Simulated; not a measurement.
# Calculated records

```xyz
7
Lattice="-1.986 1.986 6.549 1.986 -1.986 6.549 1.986 1.986 -6.549" Properties=species:S:1:pos:R:3 pbc="T T T" subject="K2MgF4 (I4/mmm): relaxation for a chemical potential" method="plane-wave PAW DFT, PBEsol; relaxation of a reference phase for chemical potentials; PAW set soft_1" program="unnamed code" settings="cutoff 420 eV, 9×9×9 k-mesh, smearing width 0.01 eV, PAW set soft 1" cost="1 run, 19 s in all on 4 threads of Arm Neoverse V1, shared host (the runs of this entry)" formation_energy_from_k_bcc_mg_hcp_and_f_f2_molecule="-3.133 eV/atom" volume_per_atom_start_and_end="14.65 and 14.76 Å³" cell_vectors_at_the_end_lengths="7.126, 7.126, 7.126 Å"
K     0.000    0.000    8.480
K     0.000    0.000    4.618
Mg    0.000    0.000    0.000
F     0.000    1.986    0.000
F     1.986    0.000    0.000
F     0.000    0.000   11.093
F     0.000    0.000    2.004
```

[Logs are printed without paths, hosts, clocks, repeated set-up lines and the standing remarks that a program may print on its own settings, such as how far it seeks lower states.]

[Hosts, paths, dates, database ids (printed as entryN), source tags and the programs' standing remarks are cut or masked in the printed files.]
